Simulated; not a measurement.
## How CdSe (Cadmoselite) absorbs and reflects light

Wanted: where CdSe (Cadmoselite) starts to absorb, how strongly, and its refractive index. The cell comes from an older database entry, whose edges can differ from later determinations, mostly by under a per cent.

Program: an electronic-structure code. Level of theory: DFT, PBE, plane-wave PAW, default files, scalar-relativistic, independent-particle optical response without local fields. Results are calculated unless marked as measured.

Report form: the programs' logs are mostly left out.

The database entry behind the starting cell differs from later determinations by our own check (inner coordinate of an old entry), so it need not match the best structure at ambient conditions.

**1. The structure**

The structure is hexagonal, space group P6_3mc (No. 186). Conventional cell: a = 4.300 Å, b = 4.300 Å, c = 7.020 Å, α = 90.00°, β = 90.00°, γ = 120.00°. Nearest to Cd lie 4 Se at 2.61 to 2.70 Å. Se has 4 Cd at 2.61 to 2.70 Å nearest. Farther neighbours and most contacts between anions are not listed.

**2. Ground state and bands**

First the ground state: is it a metal or has it a gap?

This step: DFT, PBE, plane-wave PAW, default files, scalar-relativistic, ground state.

File input.yaml:

```yaml
crystal:
  lattice:
    - [4.3, 0.0, 0.0]
    - [-2.15, 3.7239092363, 0.0]
    - [0.0, 0.0, 7.02]
  atoms:
    - { symbol: Cd, position: [0.6666666667, 0.3333333333, 0.5] }
    - { symbol: Cd, position: [0.3333333333, 0.6666666667, 0.0] }
    - { symbol: Se, position: [0.6666666667, 0.3333333333, 0.885] }
    - { symbol: Se, position: [0.3333333333, 0.6666666667, 0.385] }
kpoints:
  mp_grid: { grid: [6, 6, 3] }
  band_path:
    path:
      - [[0.0, 0.0, 0.0], [0.5, 0.0, 0.0], [0.33333333, 0.33333333, 0.0], [0.0, 0.0, 0.0], [0.0, 0.0, 0.5], [0.5, 0.0, 0.5], [0.33333333, 0.33333333, 0.5], [0.0, 0.0, 0.5]]
      - [[0.5, 0.0, 0.5], [0.5, 0.0, 0.0]]
      - [[0.33333333, 0.33333333, 0.0], [0.33333333, 0.33333333, 0.5]]
    npoints: 6
scf:
  occupations: { method: fermi_dirac, width: 0.05 }
  n_extra_bands: 8
hamiltonian:
  xc: pbe
  pseudopotentials: { kind: paw }
output:
  forces: true
  stress: true
  populations: true
  write_bands: true
  write_density: true
  write_potential: true
  elf: true
  volumetric_format: npy
```

On the command line:

```console
$ dft run input.yaml --threads 4 --pin off --max-ram 8192MiB --backend cpu --events-out ev --progress --plain --runs-dir out
```

Elapsed: 2.9 s, on 4 threads of Intel Xeon 6975P-C (Granite Rapids), shared host; peak memory 0.57 GiB.

Numbers from this step:

```
free energy                  : -27449.5056 eV
Fermi energy                 : 7.858 eV
gap by band count            : 0.7018 eV
electrons                    : 72
symmetry operations          : 12
pressure                     : 3.020 GPa
volume                       : 112.4 Å³
gap on the path              : 0.7018 eV
least direct gap on the path : 0.7018 eV
```

There is a gap, 0.70 eV on the path, so no carriers' term is needed. The cell is left with a pressure of 3.0 GPa and forces up to 0.28 eV/Å, as it stands unrelaxed at this level.

Electronic bands along the path, in eV, zero at the Fermi level; v1 is the highest filled band, c1 the lowest empty one:

| point | v4 | v3 | v2 | v1 | c1 | c2 | c3 | c4 |
| --- | --- | --- | --- | --- | --- | --- | --- | --- |
| Γ | -1.09 | -0.39 | -0.38 | -0.38 | 0.32 | 1.74 | 5.51 | 5.51 |
| halfway | -2.54 | -1.72 | -0.82 | -0.81 | 2.24 | 3.07 | 4.83 | 5.52 |
| M | -2.94 | -2.23 | -1.61 | -1.21 | 2.85 | 2.94 | 4.43 | 5.77 |
| halfway | -3.03 | -2.52 | -1.78 | -1.69 | 3.56 | 3.88 | 4.29 | 5.76 |
| K | -3.44 | -2.17 | -2.17 | -2.16 | 4.01 | 4.42 | 4.42 | 6.67 |
| halfway | -2.86 | -2.07 | -1.14 | -0.94 | 2.68 | 3.70 | 4.77 | 5.15 |
| Γ | -1.09 | -0.39 | -0.38 | -0.38 | 0.32 | 1.74 | 5.51 | 5.51 |
| halfway | -1.00 | -1.00 | -0.49 | -0.49 | 1.35 | 1.85 | 5.32 | 5.59 |
| A | -0.75 | -0.75 | -0.75 | -0.75 | 1.96 | 1.96 | 5.44 | 5.44 |
| halfway | -1.72 | -1.72 | -1.29 | -1.29 | 3.02 | 3.02 | 4.59 | 4.59 |
| L | -1.76 | -1.76 | -1.67 | -1.67 | 2.61 | 2.61 | 4.41 | 4.41 |
| halfway | -2.40 | -2.40 | -1.50 | -1.50 | 3.13 | 3.13 | 4.87 | 4.87 |
| H | -2.86 | -2.86 | -1.43 | -1.43 | 3.42 | 3.42 | 5.54 | 5.54 |
| halfway | -1.75 | -1.75 | -1.59 | -1.59 | 3.39 | 3.39 | 4.59 | 4.59 |
| A | -0.75 | -0.75 | -0.75 | -0.75 | 1.96 | 1.96 | 5.44 | 5.44 |
| jump to L | -1.76 | -1.76 | -1.67 | -1.67 | 2.61 | 2.61 | 4.41 | 4.41 |
| halfway | -2.47 | -2.10 | -1.44 | -1.38 | 2.46 | 2.99 | 4.77 | 4.82 |
| M | -2.94 | -2.23 | -1.61 | -1.21 | 2.85 | 2.94 | 4.43 | 5.77 |
| jump to K | -3.44 | -2.17 | -2.17 | -2.16 | 4.01 | 4.42 | 4.42 | 6.67 |
| halfway | -3.28 | -2.38 | -1.80 | -1.80 | 3.95 | 3.95 | 4.47 | 6.01 |
| H | -2.86 | -2.86 | -1.43 | -1.43 | 3.42 | 3.42 | 5.54 | 5.54 |

ELF in the ac plane at fractional y = 0.333, with atoms of Cd and Se within 0.2 Å of it. It is the smooth field of the valence electrons, not physical close to the nuclei.

Ten even steps from '_' (0.02) to '@' (0.87), each cell a mean:
```
::......::++%%@@%%####%%%%**
--......--**%%%%++::==##%%##
==......--##%%%%==..--##%%%%
==..__..--**%%%%##++**%%%%##
--..____::++##%%@@%%@@@@%%**
..______..--**##%%%%%%%%**==
__________..::--======----::
__________........::::......
..............::======--::..
..::--::::..::==**##**++--..
::==++==--::::++##@@%%**--..
==**##**==::::==##%%##++::..
++######++--..--++++++==::::
++######**--::::------::..::
++**##**++--::....::......--
==++**++==--..........__..::
::--==--::..______________..
..........__________________
__......________......______
............::--==++==--::..
..........::==**########++--
::........--**%%%%%%%%%%##==
```
Atoms in or near the plane, at fractional coordinates: Cd at (0.67, 0.50), Se at (0.67, 0.88).

Electrostatic potential energy in the ac plane at fractional y = 0.333, with atoms of Cd and Se within 0.2 Å of it. With pseudopotentials it is smooth inside the atoms' cores, unlike the true potential.

Ten even steps from '0' (-18 eV) to '9' (12 eV), each cell a mean:
```
88888873232268
98888852465247
99999852566337
99999862344258
99999985222479
99999998766899
99999998878899
99999987656789
99999974211368
99999851000147
99999840000037
99999851000037
98888863100258
98889986434588
99999998878899
99999999999999
99999999999999
99999999999999
99999999999999
99899999999999
98888999888899
88888987434689
```
Atoms in or near the plane, at fractional coordinates: Cd at (0.67, 0.50), Se at (0.67, 0.88).

**3. Spectrum**

With the density converged, the vertical transitions are summed over the zone.

This step: DFT, PBE, plane-wave PAW, default files, scalar-relativistic, independent-particle optical response without local fields.

input.yaml, the sections that differ from step 2:

```yaml
kpoints:
  mp_grid: { grid: [6, 6, 3] }
scf:
  occupations: { method: fixed }
output:
  optics:
    e_range: [0, 22]
    de: 0.05
    sigma: 0.1
    nscf_kmesh: { grid: [9, 9, 5] }
    bands: { spectra_wanted_up_to: 22 }
# crystal, hamiltonian: as in step 2
```

Elapsed: 78 s, on 4 threads; peak memory 1.7 GiB; 5 min of CPU time.

Read-outs, printed or worked out from the files:

| Quantity | Value |
| --- | --- |
| electronic dielectric constant ε∞, mean over x, y and z (by symmetry where fewer were run) | 7.847 |
| absorption onset, first axis (α over 10⁴ cm⁻¹, or the direct gap if that lies higher) | 0.7703 eV |
| main peak of Im epsilon, first axis | 6.228 eV |
| centre of weight of the strongest loss peak in the window | 14.82 eV |
| photocurrent from vertical transitions in a film 500 nm thick on a perfect mirror (two passes), AM1.5G, no front reflection, all carriers collected | 56.26 mA/cm² |
| least direct gap on the mesh | 0.7017 eV |
| bands summed | 96 |
| spectra valid up to | 33.46 eV |
| program's estimate of the k-sum error in Im epsilon | 0.05 % |
| electrons in the f-sum | 31.55 |

The Im ε has structure finer than the step of the table below, so its rows give means over 1 eV, whole bins alone (the curve runs from 0 to 22 eV). Peaks (eV: height): E ∥ x or y 5.1: 9.27, 6.2: 11.0; E ∥ z 3.9: 11.1, 6.2: 13.4, 7.5: 7.02.

Table of Im ε by photon energy; means over each step:

| photon energy (eV) | E ∥ x or y | E ∥ z |
| --- | --- | --- |
| 1 | 1.15 | 1.20 |
| 2 | 1.97 | 2.12 |
| 3 | 4.05 | 3.08 |
| 4 | 7.38 | 9.23 |
| 5 | 7.45 | 6.08 |
| 6 | 7.86 | 8.19 |
| 7 | 6.89 | 5.89 |
| 8 | 3.96 | 4.08 |
| 9 | 2.34 | 2.46 |
| 10 | 1.45 | 1.54 |
| 11 | 1.42 | 1.25 |
| 12 | 0.791 | 0.839 |
| 13 | 0.826 | 0.835 |
| 14 | 0.843 | 0.916 |
| 15 | 0.703 | 0.694 |
| 16 | 0.538 | 0.560 |
| 17 | 0.525 | 0.482 |
| 18 | 0.421 | 0.390 |
| 19 | 0.459 | 0.458 |
| 20 | 0.467 | 0.532 |
| 21 | 0.440 | 0.493 |

Re ε against photon energy:

| photon energy (eV) | E ∥ x or y | E ∥ z |
| --- | --- | --- |
| 0.0 | 7.86 | 7.83 |
| 0.5 | 8.21 | 8.18 |
| 1.0 | 8.47 | 8.49 |
| 1.5 | 7.98 | 7.92 |
| 2.0 | 8.02 | 7.83 |
| 2.5 | 8.64 | 8.08 |
| 3.0 | 8.66 | 8.80 |
| 3.5 | 8.55 | 10.6 |
| 4.0 | 6.70 | 6.94 |
| 4.5 | 4.50 | 3.03 |
| 5.0 | 4.04 | -0.398 |
| 5.5 | 2.73 | 4.03 |
| 6.0 | 4.54 | 6.92 |
| 6.5 | -0.868 | -2.34 |
| 7.0 | -0.879 | -0.859 |
| 7.5 | -2.20 | -0.848 |
| 8.0 | -3.03 | -2.83 |
| 8.5 | -1.65 | -1.39 |
| 9.0 | -1.62 | -1.30 |
| 9.5 | -1.38 | -1.36 |
| 10.0 | -0.729 | -1.01 |
| 10.5 | -0.443 | -0.570 |
| 11.0 | -0.618 | -0.329 |
| 11.5 | -0.670 | -0.491 |
| 12.0 | -0.263 | -0.182 |
| 12.5 | 0.107 | 0.149 |
| 13.0 | 0.0182 | 0.0310 |
| 13.5 | 0.273 | 0.334 |
| 14.0 | 0.135 | 0.217 |
| 14.5 | 0.164 | 0.128 |
| 15.0 | 0.305 | 0.345 |
| 15.5 | 0.229 | 0.264 |
| 16.0 | 0.288 | 0.246 |
| 16.5 | 0.392 | 0.364 |
| 17.0 | 0.547 | 0.575 |
| 17.5 | 0.419 | 0.438 |
| 18.0 | 0.491 | 0.566 |
| 18.5 | 0.622 | 0.682 |
| 19.0 | 0.691 | 0.740 |
| 19.5 | 0.615 | 0.710 |
| 20.0 | 0.714 | 0.753 |
| 20.5 | 0.640 | 0.647 |
| 21.0 | 0.643 | 0.633 |
| 21.5 | 0.670 | 0.646 |
| 22.0 | 0.664 | 0.622 |

Refractive index n and extinction k against photon energy:

| photon energy (eV) | n, E ∥ x or y | k, E ∥ x or y | n, E ∥ z | k, E ∥ z |
| --- | --- | --- | --- | --- |
| 0 | 2.80 | 0 | 2.80 | 0 |
| 2 | 2.85 | 0.340 | 2.82 | 0.373 |
| 4 | 2.94 | 1.40 | 3.15 | 1.73 |
| 6 | 2.68 | 1.62 | 2.97 | 1.39 |
| 8 | 0.816 | 1.92 | 0.832 | 1.88 |
| 10 | 0.632 | 1.06 | 0.648 | 1.20 |
| 12 | 0.512 | 0.724 | 0.578 | 0.718 |
| 14 | 0.730 | 0.631 | 0.832 | 0.690 |
| 16 | 0.663 | 0.389 | 0.646 | 0.413 |
| 18 | 0.749 | 0.266 | 0.786 | 0.229 |
| 20 | 0.884 | 0.261 | 0.917 | 0.295 |
| 22 | 0.847 | 0.231 | 0.832 | 0.266 |

The loss function −Im 1/ε at q → 0 has structure finer than the step of the table below, so its rows give means over 1 eV, whole bins alone (the curve runs from 0 to 22 eV). Peaks (eV: height): E ∥ x or y 12.3: 1.44, 13.3: 1.42, 14.5: 1.39, 15.9: 1.50, 17.6: 1.17; E ∥ z 12.3: 1.38, 13.3: 1.32, 14.5: 1.41, 15.9: 1.55, 17.4: 1.14.

Table of loss function −Im 1/ε at q → 0 by energy loss; means over each step:

| energy loss (eV) | E ∥ x or y | E ∥ z |
| --- | --- | --- |
| 1 | 0.0161 | 0.0169 |
| 2 | 0.0282 | 0.0317 |
| 3 | 0.0428 | 0.0339 |
| 4 | 0.0680 | 0.0624 |
| 5 | 0.118 | 0.162 |
| 6 | 0.104 | 0.0823 |
| 7 | 0.142 | 0.167 |
| 8 | 0.183 | 0.196 |
| 9 | 0.295 | 0.317 |
| 10 | 0.527 | 0.459 |
| 11 | 0.604 | 0.716 |
| 12 | 1.12 | 1.12 |
| 13 | 1.20 | 1.16 |
| 14 | 1.12 | 1.02 |
| 15 | 1.26 | 1.25 |
| 16 | 1.40 | 1.44 |
| 17 | 1.01 | 1.00 |
| 18 | 0.972 | 0.842 |
| 19 | 0.715 | 0.632 |
| 20 | 0.706 | 0.673 |
| 21 | 0.711 | 0.745 |

The reflectivity at normal incidence has structure finer than the step of the table below, so its rows give means over 1 eV, whole bins alone (the curve runs from 0 to 22 eV). Peaks (eV: height): E ∥ x or y 5.2: 37.7, 6.3: 44.4, 7.9: 54.8, 11.6: 35.4; E ∥ z 4.8: 39.2, 6.4: 48.4, 7.9: 53.4, 9.7: 40.5, 14.2: 17.2.

The reflectivity at normal incidence by photon energy; means over each step:

| photon energy (eV) | E ∥ x or y (%) | E ∥ z (%) |
| --- | --- | --- |
| 1 | 24.1 | 24.1 |
| 2 | 23.9 | 23.6 |
| 3 | 27.6 | 26.6 |
| 4 | 31.8 | 36.2 |
| 5 | 31.9 | 29.6 |
| 6 | 33.6 | 35.0 |
| 7 | 39.0 | 36.9 |
| 8 | 48.1 | 45.6 |
| 9 | 41.9 | 37.8 |
| 10 | 34.3 | 38.4 |
| 11 | 29.5 | 26.7 |
| 12 | 26.5 | 23.4 |
| 13 | 15.0 | 13.6 |
| 14 | 12.4 | 12.5 |
| 15 | 10.6 | 10.2 |
| 16 | 8.87 | 9.82 |
| 17 | 5.02 | 4.74 |
| 18 | 4.28 | 3.36 |
| 19 | 2.69 | 2.22 |
| 20 | 2.66 | 2.73 |
| 21 | 2.60 | 2.97 |

Optical constants at common wavelengths, from n + ik = √ε:

| wavelength (nm) | n xy | k xy | R (%) xy | 1/α xy | n z | k z | R (%) z | 1/α z |
| --- | --- | --- | --- | --- | --- | --- | --- | --- |
| 1550 | 2.98 | 0.154 | 24.9 | 801 nm | 2.99 | 0.153 | 25.0 | 807 nm |
| 1064 | 2.88 | 0.279 | 23.9 | 304 nm | 2.88 | 0.294 | 23.9 | 288 nm |
| 450 | 3.14 | 0.485 | 27.7 | 74 nm | 2.93 | 0.445 | 25.0 | 81 nm |
| 405 | 3.01 | 0.792 | 27.9 | 41 nm | 3.03 | 0.500 | 26.5 | 65 nm |
| 365 | 3.00 | 0.796 | 27.8 | 36 nm | 3.23 | 0.617 | 29.3 | 47 nm |
| 248 | 2.58 | 1.624 | 33.2 | 12 nm | 1.62 | 1.735 | 34.4 | 11 nm |
| 193 | 1.83 | 2.203 | 43.1 | 7.0 nm | 1.79 | 2.440 | 47.8 | 6.3 nm |

Rows near the edge hang on the gap, which this functional as a rule makes too small, and phonon-assisted absorption is left out.

In reflection the computed colour is grey: x = 0.304, y = 0.317, luminous reflectivity 24 %.

The f-sum over the summed bands holds 31.6 of the cell's 72 electrons outside the frozen cores, 40 of which lie in bands more than 12 eV below the Fermi level, whose transitions come at higher energies. Up to 22 eV the strength has a mean oscillator energy of 5.9 eV, close to the main peak.

**4. Static response with local fields**

Perturbation theory gives the static response with local fields and the functional's kernel, and it needs no empty bands.

This step: DFT, PBE, plane-wave PAW, default files, scalar-relativistic, static field response by perturbation theory with local fields.

Edit input.yaml of step 3 so:

```diff
@@ -17,8 +17,2 @@
   pseudopotentials: { kind: paw }
-output:
-  optics:
-    e_range: [0, 22]
-    de: 0.05
-    sigma: 0.1
-    nscf_kmesh: { grid: [9, 9, 5] }
-    bands: { spectra_wanted_up_to: 22 }
+dielectric: {}
```

Elapsed: 79 s, on 4 threads; peak memory 2.5 GiB; 4.8 min of CPU time.

This step gave:

```
electronic dielectric constant ε∞, mean over x, y and z (by symmetry where fewer were run) : 7.444
```

ε∞ with local fields:

```
7.45 0.00 0.00
0.00 7.45 0.00
0.00 0.00 7.44
```

Diagonal elements. Born, by row:

| atom | Z*xx (e) | Z*yy (e) | Z*zz (e) |
| --- | --- | --- | --- |
| Cd1 | 2.171 | 2.171 | 2.254 |
| Cd2 | 2.171 | 2.171 | 2.254 |
| Se3 | -2.171 | -2.171 | -2.254 |
| Se4 | -2.171 | -2.171 | -2.254 |

Mean Born charges are Cd +2.20 and Se -2.20, against formal valences of +2 and -2. The largest lies a little above its ionic value.

**5. Outcome**

```yaml
gap_on_the_path: 0.702 eV
least_direct_gap_on_the_path: 0.702 eV
electronic_dielectric_constant_eps_infinity_mean_over_x_y_and_z_by_symmetry_where_fewer_were_run_independent_particles: 7.85
absorption_onset_first_axis_alpha_over_1e4_cm_minus1_or_the_direct_gap_if_that_lies_higher: 0.770 eV
main_peak_of_im_epsilon_first_axis: 6.23 eV
centre_of_weight_of_the_strongest_loss_peak_in_the_window_first_axis: 14.8 eV
photocurrent_from_vertical_transitions_in_a_film_500_nm_thick_on_a_perfect_mirror_two_passes_am1p5g_no_front_reflection_all_carriers_collected: 56.3 mA/cm²
electronic_dielectric_constant_eps_infinity_mean_over_x_y_and_z_by_symmetry_where_fewer_were_run_static_response_with_local_fields: 7.44
```

What this shows: At this level (PBE, independent particles) CdSe has a mean ε∞ = 7.85 (7.44 with local fields) and n = 2.98 at 1550 nm (E ∥ x); absorption sets in near 0.8 eV, and Im ε peaks at 6.2 eV (E ∥ x). The gap on the path is direct, 0.70 eV. The absorption coefficient passes 10⁴ cm⁻¹ at 0.77 eV, in the infrared, so it absorbs across the visible. The strongest loss structure up to 22 eV has its centre of weight at 14.8 eV; a free-electron gas of the 31.6 electrons in the f-sum would put its plasmon at 19.7 eV. Distinct maxima of Im ε, read by a parabola through the highest points, lie at 3.94 eV (8.4), 4.41 eV (8.6), 5.12 eV (9.3) and 6.23 eV (11) for E ∥ x or y. The f-sum over the summed bands holds 31.6 of the cell's 72 electrons outside the frozen cores, 40 of which lie in bands more than 12 eV below the Fermi level, whose transitions come at higher energies. Up to 22 eV the strength has a mean oscillator energy of 5.9 eV, close to the main peak. In reflection the computed colour is grey: x = 0.304, y = 0.317, luminous reflectivity 24 %. With local fields and the functional's kernel the static response is 7.44 against 7.85 for independent particles (-5 %). In the base spectrum excitons and phonon-assisted transitions are missing, and so are local fields; PBE gaps are as a rule too small, which pulls the onset down and ε∞ up. In the base run ε includes the program's bounded estimate of what the bands above those summed add.

[Logs are printed without paths, hosts, clocks, repeated set-up lines and the standing remarks that a program may print on its own settings, such as how far it seeks lower states.]

[Hosts, paths, dates, database ids (printed as entryN), source tags and the programs' standing remarks are cut or masked in the printed files.]
